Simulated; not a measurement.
# The complex V_O-Pb_Li in Li2O (Fm-3m) at charge +3

Wanted: the geometry of V_O-Pb_Li at charge +3 in Li2O (Fm-3m), and the states that it brings. We take a cell of 81 host atoms with 1 site emptied and Pb put on another atom's site.

Calculated with an electronic-structure code; plane-wave PAW DFT, PBEsol; relaxation and single points of a defect supercell at fixed charge in a uniform background.

## (1) Set-up

The cell holds 80 atoms: 53 Li, 26 O and 1 Pb. Cell: a = 9.712 Å, b = 9.712 Å, c = 9.712 Å, α = 60.0°, β = 60.0°, γ = 60.0°. It derives from Li2O (space group Fm-3m). Nearest the centre at fractional (0.625, 0.292, 0.625): Pb31 at 0.99 Å, Li62 at 1.90 Å, Li68 at 1.90 Å, Li44 at 1.90 Å, Li58 at 2.49 Å, O63 at 2.49 Å, Li40 at 2.49 Å, O45 at 2.49 Å. The cell carries charge +3.

Known beforehand: the electronic dielectric constant, 2.94, and the static one, 7.44, from a response run on this crystal (DFPT, PBEsol) at that run's own cell.

The cell's shortest repeat is 9.7 Å.

Spin is on, and the cell's moment is fixed at 2 μB.

## (2) Relaxing the atoms, PBEsol

Random displacements of about 0.05 Å break the site symmetry at the start, so that the relaxation can reach a distorted minimum if there is one. Forces are taken at one point at (¼, ¼, ¼). The cell holds 3 electrons fewer than the neutral one, with a uniform background that keeps it neutral on the whole. The moment is locked at 2 μB to get this spin state; other moments, where tried, are runs of their own.

Input file qp3_M2.relax/input.yaml:

```yaml
crystal:
  lattice:
    - [0.0, 6.86718926, 6.86718926]
    - [6.86718926, 0.0, 6.86718926]
    - [6.86718926, 6.86718926, 0.0]
  atoms:
    - { symbol: Li, position: [0.25, 0.25, 0.25] }
    - { symbol: Li, position: [0.08333333, 0.08333333, 0.08333333] }
    - { symbol: O, position: [0.0, 0.0, 0.0] }
    - { symbol: Li, position: [0.25, 0.25, 0.58333333] }
    - { symbol: Li, position: [0.08333333, 0.08333333, 0.41666667] }
    - { symbol: O, position: [0.0, 0.0, 0.33333333] }
    - { symbol: Li, position: [0.25, 0.25, 0.91666667] }
    - { symbol: Li, position: [0.08333333, 0.08333333, 0.75] }
    - { symbol: O, position: [0.0, 0.0, 0.66666667] }
    - { symbol: Li, position: [0.25, 0.58333333, 0.25] }
    - { symbol: Li, position: [0.08333333, 0.41666667, 0.08333333] }
    - { symbol: O, position: [0.0, 0.33333333, 0.0] }
    - { symbol: Li, position: [0.25, 0.58333333, 0.58333333] }
    - { symbol: Li, position: [0.08333333, 0.41666667, 0.41666667] }
    - { symbol: O, position: [0.0, 0.33333333, 0.33333333] }
    - { symbol: Li, position: [0.25, 0.58333333, 0.91666667] }
    - { symbol: Li, position: [0.08333333, 0.41666667, 0.75] }
    - { symbol: O, position: [0.0, 0.33333333, 0.66666667] }
    - { symbol: Li, position: [0.25, 0.91666667, 0.25] }
    - { symbol: Li, position: [0.08333333, 0.75, 0.08333333] }
    - { symbol: O, position: [0.0, 0.66666667, 0.0] }
    - { symbol: Li, position: [0.25, 0.91666667, 0.58333333] }
    - { symbol: Li, position: [0.08333333, 0.75, 0.41666667] }
    - { symbol: O, position: [0.0, 0.66666667, 0.33333333] }
    - { symbol: Li, position: [0.25, 0.91666667, 0.91666667] }
    - { symbol: Li, position: [0.08333333, 0.75, 0.75] }
    - { symbol: O, position: [0.0, 0.66666667, 0.66666667] }
    - { symbol: Li, position: [0.58333333, 0.25, 0.25] }
    - { symbol: Li, position: [0.41666667, 0.08333333, 0.08333333] }
    - { symbol: O, position: [0.33333333, 0.0, 0.0] }
    - { symbol: Pb, position: [0.58333333, 0.25, 0.58333333] }
    - { symbol: Li, position: [0.41666667, 0.08333333, 0.41666667] }
    - { symbol: O, position: [0.33333333, 0.0, 0.33333333] }
    - { symbol: Li, position: [0.58333333, 0.25, 0.91666667] }
    - { symbol: Li, position: [0.41666667, 0.08333333, 0.75] }
    - { symbol: O, position: [0.33333333, 0.0, 0.66666667] }
    - { symbol: Li, position: [0.58333333, 0.58333333, 0.25] }
    - { symbol: Li, position: [0.41666667, 0.41666667, 0.08333333] }
    - { symbol: O, position: [0.33333333, 0.33333333, 0.0] }
    - { symbol: Li, position: [0.58333333, 0.58333333, 0.58333333] }
    - { symbol: Li, position: [0.41666667, 0.41666667, 0.41666667] }
    - { symbol: O, position: [0.33333333, 0.33333333, 0.33333333] }
    - { symbol: Li, position: [0.58333333, 0.58333333, 0.91666667] }
    - { symbol: Li, position: [0.41666667, 0.41666667, 0.75] }
    - { symbol: O, position: [0.33333333, 0.33333333, 0.66666667] }
    - { symbol: Li, position: [0.58333333, 0.91666667, 0.25] }
    - { symbol: Li, position: [0.41666667, 0.75, 0.08333333] }
    - { symbol: O, position: [0.33333333, 0.66666667, 0.0] }
    - { symbol: Li, position: [0.58333333, 0.91666667, 0.58333333] }
    - { symbol: Li, position: [0.41666667, 0.75, 0.41666667] }
    - { symbol: O, position: [0.33333333, 0.66666667, 0.33333333] }
    - { symbol: Li, position: [0.58333333, 0.91666667, 0.91666667] }
    - { symbol: Li, position: [0.41666667, 0.75, 0.75] }
    - { symbol: O, position: [0.33333333, 0.66666667, 0.66666667] }
    - { symbol: Li, position: [0.91666667, 0.25, 0.25] }
    - { symbol: Li, position: [0.75, 0.08333333, 0.08333333] }
    - { symbol: O, position: [0.66666667, 0.0, 0.0] }
    - { symbol: Li, position: [0.91666667, 0.25, 0.58333333] }
    - { symbol: Li, position: [0.75, 0.08333333, 0.41666667] }
    - { symbol: O, position: [0.66666667, 0.0, 0.33333333] }
    - { symbol: Li, position: [0.91666667, 0.25, 0.91666667] }
    - { symbol: Li, position: [0.75, 0.08333333, 0.75] }
    - { symbol: O, position: [0.66666667, 0.0, 0.66666667] }
    - { symbol: Li, position: [0.91666667, 0.58333333, 0.25] }
    - { symbol: Li, position: [0.75, 0.41666667, 0.08333333] }
    - { symbol: O, position: [0.66666667, 0.33333333, 0.0] }
    - { symbol: Li, position: [0.91666667, 0.58333333, 0.58333333] }
    - { symbol: Li, position: [0.75, 0.41666667, 0.41666667] }
    - { symbol: O, position: [0.66666667, 0.33333333, 0.33333333] }
    - { symbol: Li, position: [0.91666667, 0.58333333, 0.91666667] }
    - { symbol: Li, position: [0.75, 0.41666667, 0.75] }
    - { symbol: Li, position: [0.91666667, 0.91666667, 0.25] }
    - { symbol: Li, position: [0.75, 0.75, 0.08333333] }
    - { symbol: O, position: [0.66666667, 0.66666667, 0.0] }
    - { symbol: Li, position: [0.91666667, 0.91666667, 0.58333333] }
    - { symbol: Li, position: [0.75, 0.75, 0.41666667] }
    - { symbol: O, position: [0.66666667, 0.66666667, 0.33333333] }
    - { symbol: Li, position: [0.91666667, 0.91666667, 0.91666667] }
    - { symbol: Li, position: [0.75, 0.75, 0.75] }
    - { symbol: O, position: [0.66666667, 0.66666667, 0.66666667] }
  host:
    repeats: [3, 3, 3]
    atoms:
      - { symbol: Li, position: [0.75, 0.75, 0.75] }
      - { symbol: Li, position: [0.25, 0.25, 0.25] }
      - { symbol: O, position: [0.0, 0.0, 0.0] }
total_charge: 3
basis:
  ecutwfc: 420
  xc_grid: 2
hamiltonian:
  xc: pbesol
  pseudopotentials: { kind: paw, paw: { folder: soft_1 }, xc_functional: pbe }
kpoints:
  mp_grid: { grid: [1, 1, 1], shift: [0.25, 0.25, 0.25] }
magnetization:
  spin_polarized: true
  initial_magnetization: 2
  spin_locking: { lock_magnetization: hard }
scf:
  occupations: { method: fixed }
  max_iter: 60
output:
  forces: true
  charged_corrections:
    epsilon: 2.94
    static_epsilon: 7.44
    defect_position: [0.625, 0.291667, 0.625]
relax:
  f_tol: 0.02
  max_steps: 80
  random_displacement: { amplitude: 0.05, seed: 6912 }
checkpoint:
  write: "../qp3_M2.relax.run"
  compress: false
  write_wavefunctions: true
  write_every: 100000
```

The run is started by

```sh
> dft run input.yaml --threads 4 --pin off --max-ram 7536MiB --backend cpu --events-out ev --progress --plain --runs-dir out
```

Numbers of over 12 decimals in the logs are rounded to 6 here.

Output:

```text
[... repeated set-up lines and file paths are left out, and long positions are rounded to six places ...]
Engine: dft, aarch64-unknown-linux-gnu
Pseudopotentials: kind: paw
Pseudopotential: Li, paw, valence charge 3, recommended cutoff 420 eV (normal), soft_1/Li.paw
Pseudopotential: O, paw, valence charge 6, recommended cutoff 420 eV (normal), soft_1/O.paw
Pseudopotential: Pb, paw, valence charge 14, recommended cutoff 420 eV (normal), soft_1/Pb.paw
Functional definition: PBEsol
  exchange = pbesol_x
  correlation = pbesol_c
Crystal: 80 atoms, lattice volume = 647.690 Å³
Basis set: ecut = 420 eV, 12627 PW (Γ), exchange–correlation on 144×144×144 points (8 copies of the dense FFT grid, shifted against one another)
Bands: 244, of which v1, the nominal top of the filled ones, is band 163 counted from 1 (162 counted from 0)
Symmetry: 1 space group operations
k-points: 1
Non-local potential: Li, projectors of the file, l = 0: 3, l = 1: 2, l = 2: 1
Non-local potential: O, projectors of the file, l = 0: 2, l = 1: 2, l = 2: 1
Non-local potential: Pb, projectors of the file, l = 0: 2, l = 1: 2, l = 2: 2, l = 3: 1
PAW form: soft (Blöchl's): semilocal exchange-correlation on the pseudo side does not see the compensation charge
PAW frozen core: O, regenerated for the run's functional, and the local potential with it (the file was generated under x = pbe(κ = 0.804, μ = 0.219515), c = pbe(β = 0.066725))
PAW frozen core: Pb, regenerated for the run's functional, and the local potential with it (the file was generated under x = pbe(κ = 0.804, μ = 0.219515), c = pbe(β = 0.066725))
PAW one-centre angular grid: Li, 110 points (default); XC on 64 Gauss nodes
PAW one-centre angular grid: O, 110 points (default); XC on 64 Gauss nodes
PAW one-centre angular grid: Pb, 590 points (default); XC on 64 Gauss nodes
Initial density: superposition of atomic densities (chi_scale 0.1, normalization cell, long waves kept (reshape's long-wave potential 0.16 eV rms))
Starting moments: Σ|m| = 2 μB on 80 of 80 sites
Initial wavefunctions: pseudopotential atomic-orbital guess
Functional: x = pbesol(κ = 0.804, μ = 0.123457), c = pbesol(β = 0.046)
SCF iter   1: F=—  HF=-37182.501730 eV  |F-HF|=—  |Δ(HF+E_count)|=         —  Δρ=3.20e-2 (↑2.48e-2 ↓3.20e-2)  dr2=1.98e1  dr2_m=2.81e-1  M=2.000 μB ∫|m|=2.031 μB  β_m=0.30  ethr=3.10e-3  ⟨swp⟩=5.0  Hψ=1504  notcnv=0  defer=154
preconditioner: auto → Resta (q_TF=auto, 2.433 Å⁻¹)  ε∞=2.9  [insulator: Δε(μ)=0.079 eV  Ē_g=15.873 eV  n_scr=168 (ndim 8)  ℏωp=21.6 eV  f_vac=0.000  ε∞_Penn≈2.9]
spin=Collinear: Resta preconditioning applied to the charge; magnetization (m = ρ↑ − ρ↓) channel mixes plain (no charge-response kernel on spin).
SCF iter   2: F=—  HF=-37181.613108 eV  |F-HF|=—  |Δ(HF+E_count)|=   8.89e-1  Δρ=2.36e-2 (↑1.87e-2 ↓2.36e-2)  dr2=8.30e0  dr2_m=1.43e-1  M=2.000 μB ∫|m|=2.048 μB  β_m=0.51  ethr=3.10e-3  ⟨swp⟩=3.0  Hψ=514  notcnv=0  defer=157
SCF iter   3: F=—  HF=-37182.906308 eV  |F-HF|=—  |Δ(HF+E_count)|=    1.29e0  Δρ=1.70e-2 (↑1.05e-2 ↓1.70e-2)  dr2=4.58e0  dr2_m=1.53e-1  M=2.000 μB ∫|m|=2.136 μB  β_m=0.51  ethr=2.55e-3  ⟨swp⟩=2.0  Hψ=729  notcnv=0  defer=157
SCF iter   4: F=—  HF=-37182.820318 eV  |F-HF|=—  |Δ(HF+E_count)|=   8.60e-2  Δρ=9.21e-3 (↑4.94e-3 ↓9.21e-3)  dr2=1.41e0  dr2_m=5.02e-2  M=2.000 μB ∫|m|=2.176 μB  β_m=0.45  ethr=1.40e-3  ⟨swp⟩=2.5  Hψ=609  notcnv=0  defer=158
SCF iter   5: F=—  HF=-37182.670189 eV  |F-HF|=—  |Δ(HF+E_count)|=   1.50e-1  Δρ=6.82e-3 (↑1.75e-3 ↓6.82e-3)  dr2=4.45e-1  dr2_m=6.27e-2  M=2.000 μB ∫|m|=2.195 μB  β_m=0.47  ethr=4.33e-4  ⟨swp⟩=3.0  Hψ=524  notcnv=0  defer=158
SCF iter   6: F=—  HF=-37182.664349 eV  |F-HF|=—  |Δ(HF+E_count)|=   5.84e-3  Δρ=6.62e-3 (↑1.35e-3 ↓6.62e-3)  dr2=3.13e-1  dr2_m=5.83e-2  M=2.000 μB ∫|m|=2.198 μB  β_m=0.44  ethr=1.36e-4  ⟨swp⟩=2.5  Hψ=406  notcnv=0  defer=158
SCF iter   7: F=—  HF=-37182.655932 eV  |F-HF|=—  |Δ(HF+E_count)|=   8.42e-3  Δρ=3.71e-3 (↑9.26e-4 ↓3.71e-3)  dr2=8.72e-2  dr2_m=1.88e-2  M=2.000 μB ∫|m|=2.192 μB  β_m=0.44  ethr=9.59e-5  ⟨swp⟩=2.0  Hψ=344  notcnv=0  defer=158
SCF iter   8: F=—  HF=-37182.657051 eV  |F-HF|=—  |Δ(HF+E_count)|=   1.12e-3  Δρ=3.42e-3 (↑6.59e-4 ↓3.42e-3)  dr2=7.15e-2  dr2_m=1.64e-2  M=2.000 μB ∫|m|=2.191 μB  β_m=0.50  ethr=2.67e-5  ⟨swp⟩=3.0  Hψ=479  notcnv=0  defer=158
SCF iter   9: F=—  HF=-37182.660914 eV  |F-HF|=—  |Δ(HF+E_count)|=   3.86e-3  Δρ=3.19e-3 (↑3.54e-4 ↓3.19e-3)  dr2=5.90e-2  dr2_m=1.40e-2  M=2.000 μB ∫|m|=2.189 μB  β_m=0.40  ethr=2.19e-5  ⟨swp⟩=3.0  Hψ=531  notcnv=0  defer=158
SCF iter  10: F=—  HF=-37182.658130 eV  |F-HF|=—  |Δ(HF+E_count)|=   2.78e-3  Δρ=2.11e-3 (↑2.40e-4 ↓2.11e-3)  dr2=1.80e-2  dr2_m=6.70e-3  M=2.000 μB ∫|m|=2.188 μB  β_m=0.40  ethr=1.81e-5  ⟨swp⟩=1.5  Hψ=422  notcnv=0  defer=158
SCF iter  11: F=—  HF=-37182.658435 eV  |F-HF|=—  |Δ(HF+E_count)|=   3.05e-4  Δρ=5.82e-3 (↑1.97e-4 ↓5.82e-3)  dr2=1.38e-1  dr2_m=4.90e-2  M=2.000 μB ∫|m|=2.190 μB  β_m=0.36  ethr=5.53e-6  ⟨swp⟩=2.5  Hψ=439  notcnv=0  defer=158  recentre
SCF iter  12: F=—  HF=-37182.658422 eV  |F-HF|=—  |Δ(HF+E_count)|=   1.27e-5  Δρ=1.89e-3 (↑1.76e-4 ↓1.89e-3)  dr2=1.41e-2  dr2_m=5.47e-3  M=2.000 μB ∫|m|=2.185 μB  β_m=0.32  ethr=5.53e-6  ⟨swp⟩=1.5  Hψ=351  notcnv=0  defer=158
[...]
relax step   5: F+E_penalty+E_count = -37187.25205544 eV  Δ(F+E_penalty+E_count) = -7.756e-2 eV  max|allowed force component| = 1.489e-1 eV/Å  Δτ_max = 0.1053 Å  (14 SCF iters, dr2 threshold 4.43e-5 eV, accepted)
relax step   6: F+E_penalty+E_count = -37187.28111840 eV  Δ(F+E_penalty+E_count) = -2.906e-2 eV  max|allowed force component| = 3.407e-2 eV/Å  Δτ_max = 0.0346 Å  (11 SCF iters, dr2 threshold 1.39e-6 eV, accepted)
relax step   7: F+E_penalty+E_count = -37187.28132469 eV  Δ(F+E_penalty+E_count) = -2.063e-4 eV  max|allowed force component| = 2.670e-2 eV/Å  Δτ_max = 0.0182 Å  (11 SCF iters, accepted)
relax step   8: F+E_penalty+E_count = -37187.28156843 eV  Δ(F+E_penalty+E_count) = -2.437e-4 eV  max|allowed force component| = 1.214e-2 eV/Å  Δτ_max = 0.0081 Å  (10 SCF iters, accepted)
relax step   9: F+E_penalty+E_count = -37187.28187255 eV  Δ(F+E_penalty+E_count) = -3.041e-4 eV  max|allowed force component| = 2.885e-3 eV/Å  Δτ_max = 0.0034 Å  (9 SCF iters, accepted)
[...]
relax step  10: F+E_penalty+E_count = -37187.28187852 eV  Δ(F+E_penalty+E_count) = -5.970e-6 eV  max|allowed force component| = 1.759e-3 eV/Å  Δτ_max = 0.0004 Å  (7 SCF iters, accepted)
NSCF: frozen V_eff on 1 k-points
the band table was solved once a step of the walk had ended and its energy, with any forces and stress, was formed, with the checks that follow a solve (2408 applications of the Hamiltonian). They found nothing against the state; [...]
SCF converged after 7 iterations
Stability checked in part: among states of this total moment the steps that led to this state did not find it unstable. No probe was made; neither looks for a lower state of another moment (fixed_total_moment; see scf.lower_state_search)
Magnetization: 2.0000 μB (164.0000 up, 162.0000 down)
Absolute magnetization: 2.1357 μB (∫|ρ↑−ρ↓|, with the PAW one-centre terms)
Spin contamination: 0.0032 ħ² per cell (⟨S²⟩ above its minimum at these occupations)
Per-site moments (μB) at R_I (Å): [(3.141062505207041e-6, 0.812045), (-0.000209498, 0.797710), (0.053981, 0.778412), [... 77 left out ...]
Free energy (F): -37187.281879 eV
Harris-Foulkes:  -37187.281879 eV  (|F-HF|=4.51e-10)
Internal energy: -37187.281879 eV  (E = F + TS)
E sigma→0 (E₀):  -37187.281879 eV
Fermi energy:    4.739954 (↑ 6.178152, ↓ 3.280859) eV
--- Per-component energies (eV) ---
  E_band       = -4504.418438
  E_kinetic    = 5614.790881
  E_local      = -16133.167517  (includes V_loc(G=0)·N_el)
  E_nonlocal   = 661.595751
  E_hartree    = 5388.790931
  E_xc         = -2545.025049
  E_vxc        = -3151.517342  (∫ρ·V_xc dr)
  E_paw        = -15525.802422  (= ΣΔE_a)
  E_vpaw       = -2273.737514  (= ΣTr[D̂ρ^β])
  E_aug_tail   = 0.035261  (compensation charges beyond the density's cutoff)
  E_ewald      = -14649.479370
  E_core_change = 0.979656  (= ΣΔE_core)
  E_smearing   = -0.000000  (= −TS)
  E_closure    = 0.000000  (closes the sum)
  E_deformation_potential = 54.337873  (in the stress; not in F)
  Σ components = -37187.281879   (vs F -37187.281879, Δ=0.00e0)
--- Forces (eV/Å), atoms counted from 1 ---
  atom   1  Li    -0.00003400    -0.00056744     0.00016882
  atom   2  Li     0.00041203     0.00005544     0.00000248
  [... 28 atoms left out ...]
  atom  31  Pb     0.00078145     0.00091434     0.00147432
  [... 2 atoms left out ...]
  atom  34  Li    -0.00004235    -0.00004010    -0.00011850
  [... 5 atoms left out ...]
  atom  40  Li    -0.00029407     0.00000515    -0.00024868
  [... 3 atoms left out ...]
  atom  44  Li    -0.00031353     0.00064007    -0.00018754
  atom  45  O      0.00051828    -0.00062784    -0.00111353
  [... 12 atoms left out ...]
  atom  58  Li    -0.00003889    -0.00029724    -0.00024272
  [... 3 atoms left out ...]
  atom  62  Li     0.00060081    -0.00030287    -0.00023936
  atom  63  O     -0.00014291     0.00024027    -0.00071555
  [... 4 atoms left out ...]
  atom  68  Li    -0.00059135    -0.00060668    -0.00064394
  atom  69  O      0.00004949     0.00000254    -0.00066315
  [... 11 atoms left out ...]
  max |Σ_I F_I| component: 1.52e-5 eV/Å
--- Charged-cell corrections in eV (Makov–Payne, q = +3.000 e, ε = 7.440) ---
  F (periodic)     = -37187.281879  (uncorrected; the corrections below are reported, never added to it)
  E_corr1          = +2.907426  (monopole, q²α_M/2εL)
  F Makov-Payne    = -37184.374453  (F + E_corr1; no measured alignment; for a localised charge, not one spread in a band: unchecked)
  no potential alignment in this run, which stands beside a crystal: run the host's input off dft write-host-input, and read the two finished runs by dft place-levels (neither reads a slab, a wire or a sheet, whose cell leaves a vacuum)
--- Band table (eV) ---
  k-point 0 ↑: bands = ["-38.9403", "-38.9326", "-38.9215", "-38.9188", [... 236 left out ...] "16.4945", "16.6046", "16.6092", "16.6813"]
  k-point 0 ↓: bands = ["-38.9364", "-38.9286", "-38.9175", "-38.9160", [... 236 left out ...] "16.5338", "16.6518", "16.6519", "16.7303"]
--- Relaxed structure (10 steps of the walk, 10 accepted, 0 SCFs on fresh bases) ---
  F+E_penalty+E_count = -37187.28187852 eV   max|allowed force component| = 1.759e-3 eV/Å
  atoms:
    - { symbol: Li, position: [0.251252, 0.248688, 0.250851] }
    - { symbol: Li, position: [0.083895, 0.078556, 0.083186] }
    [... 28 atoms left out ...]
    - { symbol: Pb, position: [0.599769, 0.266762, 0.599516] }
    [... 2 atoms left out ...]
    - { symbol: Li, position: [0.576697, 0.243704, 0.933458] }
    [... 5 atoms left out ...]
    - { symbol: Li, position: [0.577029, 0.600716, 0.576293] }
    [... 3 atoms left out ...]
    - { symbol: Li, position: [0.351810, 0.445735, 0.778928] }
    - { symbol: O, position: [0.314123, 0.343312, 0.675985] }
    [... 12 atoms left out ...]
    - { symbol: Li, position: [0.933707, 0.244036, 0.576292] }
    [... 3 atoms left out ...]
    - { symbol: Li, position: [0.778728, 0.018800, 0.778927] }
    - { symbol: O, position: [0.676306, -0.018901, 0.675998] }
    [... 4 atoms left out ...]
    - { symbol: Li, position: [0.779231, 0.446237, 0.351732] }
    - { symbol: O, position: [0.676290, 0.343303, 0.314109] }
    [... 11 atoms left out ...]
```

Elapsed: 3.5 min, on 4 threads of Arm Neoverse V2, shared host; peak memory 2.1 GiB.

The steps of the relaxation:

```tsv
step	energy less that of the first step (eV)	largest force component (eV/Å)
1	0.0000	4.2905
2	-3.4454	1.4790
3	-4.5123	0.4005
4	-4.5158	0.7768
5	-4.5934	0.1489
6	-4.6225	0.0341
7	-4.6227	0.0267
8	-4.6229	0.0121
9	-4.6232	0.0029
10	-4.6232	0.0018
```

The atoms that moved most (Å, from the sites as typed, ahead of the random displacement, the mean shift of all atoms taken out):

```tsv
atom	dx	dy	dz	length
Li62	-0.246	0.396	-0.249	0.529
Li44	0.397	-0.246	-0.249	0.529
Li68	-0.245	-0.245	0.400	0.529
Pb31	0.224	0.225	0.224	0.389
O63	-0.067	0.131	-0.067	0.162
O45	0.131	-0.067	-0.067	0.162
O69	-0.065	-0.065	0.131	0.160
Li71	0.091	0.091	0.094	0.160
```

The largest force component ends at 0.0018 eV/Å, within the tolerance of 0.02 eV/Å. The energy fell by 4.62 eV, counted from the randomly displaced start.

The atoms nearest to the centre after the run:

```tsv
atom	distance (Å)
Pb31	0.600
Li62	2.408
Li44	2.411
Li68	2.414
Li34	2.613
Li58	2.615
O63	2.615
O69	2.617
O45	2.617
Li40	2.618
```

(Continued in part 2 of 2.)

[Logs are printed without paths, hosts, clocks, repeated set-up lines and the standing remarks that a program may print on its own settings, such as how far it seeks lower states.]

[Hosts, paths, dates, database ids (printed as entryN), source tags and the programs' standing remarks are cut or masked in the printed files.]

[A defect's name tells the site on which it was built; relaxed atoms can leave that site.]

[For some hosts the program warned that the k-mesh of the response run may be too coarse for force constants and the static dielectric constant; such warnings are not shown here.]
